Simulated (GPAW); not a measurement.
An input for GPAW 26.7.0 (SiO2 (Quartz)):

```python
import json
import numpy as np
from gpaw.mpi import world
from gpaw import GPAW

calc = GPAW('gs.gpw').fixed_density(kpts={'size': (6, 6, 4), 'gamma': True},
    nbands=175,
    convergence={'bands': 150},
    txt='nscf.txt')
calc.write('full.gpw', mode='all')
res = {}
kpts = calc.get_ibz_k_points()
res['kpts'] = kpts
res['eigenvalues'] = [calc.get_eigenvalues(kpt=k) for k in range(len(kpts))]
res['n_electrons'] = calc.get_number_of_electrons()

if world.rank == 0:
    with open('result.json', 'w') as f:
        json.dump(res, f, default=lambda x: x.tolist())
```

```sh
mpirun -n 4 gpaw python run.py
```

The stored states that it reads are on a 6×6×4 mesh. The structure is trigonal, space group P3_121 (No. 152). Conventional cell: a = 4.916 Å, b = 4.916 Å, c = 5.409 Å, α = 90.00°, β = 90.00°, γ = 120.00°. Nearest to Si lie 4 O at 1.61 Å. Nearest to O lie 2 Si at 1.61 Å. Farther neighbours and most contacts between anions are not listed.

Question: How long will it take on 4 MPI ranks of Intel Xeon Platinum 8488C (Sapphire Rapids), shared host, and how much memory?

It took 1.9 min; on shared hardware allow 57 s to 3.8 min. Peak host memory was 1.5 GiB.

[Paths, hosts, dates, memory and timing lines, banners, echoed tables and standing remarks are left out of the program output.]

[Logs are printed without paths, hosts, clocks, repeated set-up lines and the standing remarks that a program may print on its own settings, such as how far it seeks lower states.]

[Runs of the session that timed out or met a known fault of the program may be left out.]

[Hosts, paths, dates, database ids (printed as entryN), source tags and the programs' standing remarks are cut or masked in the printed files.]
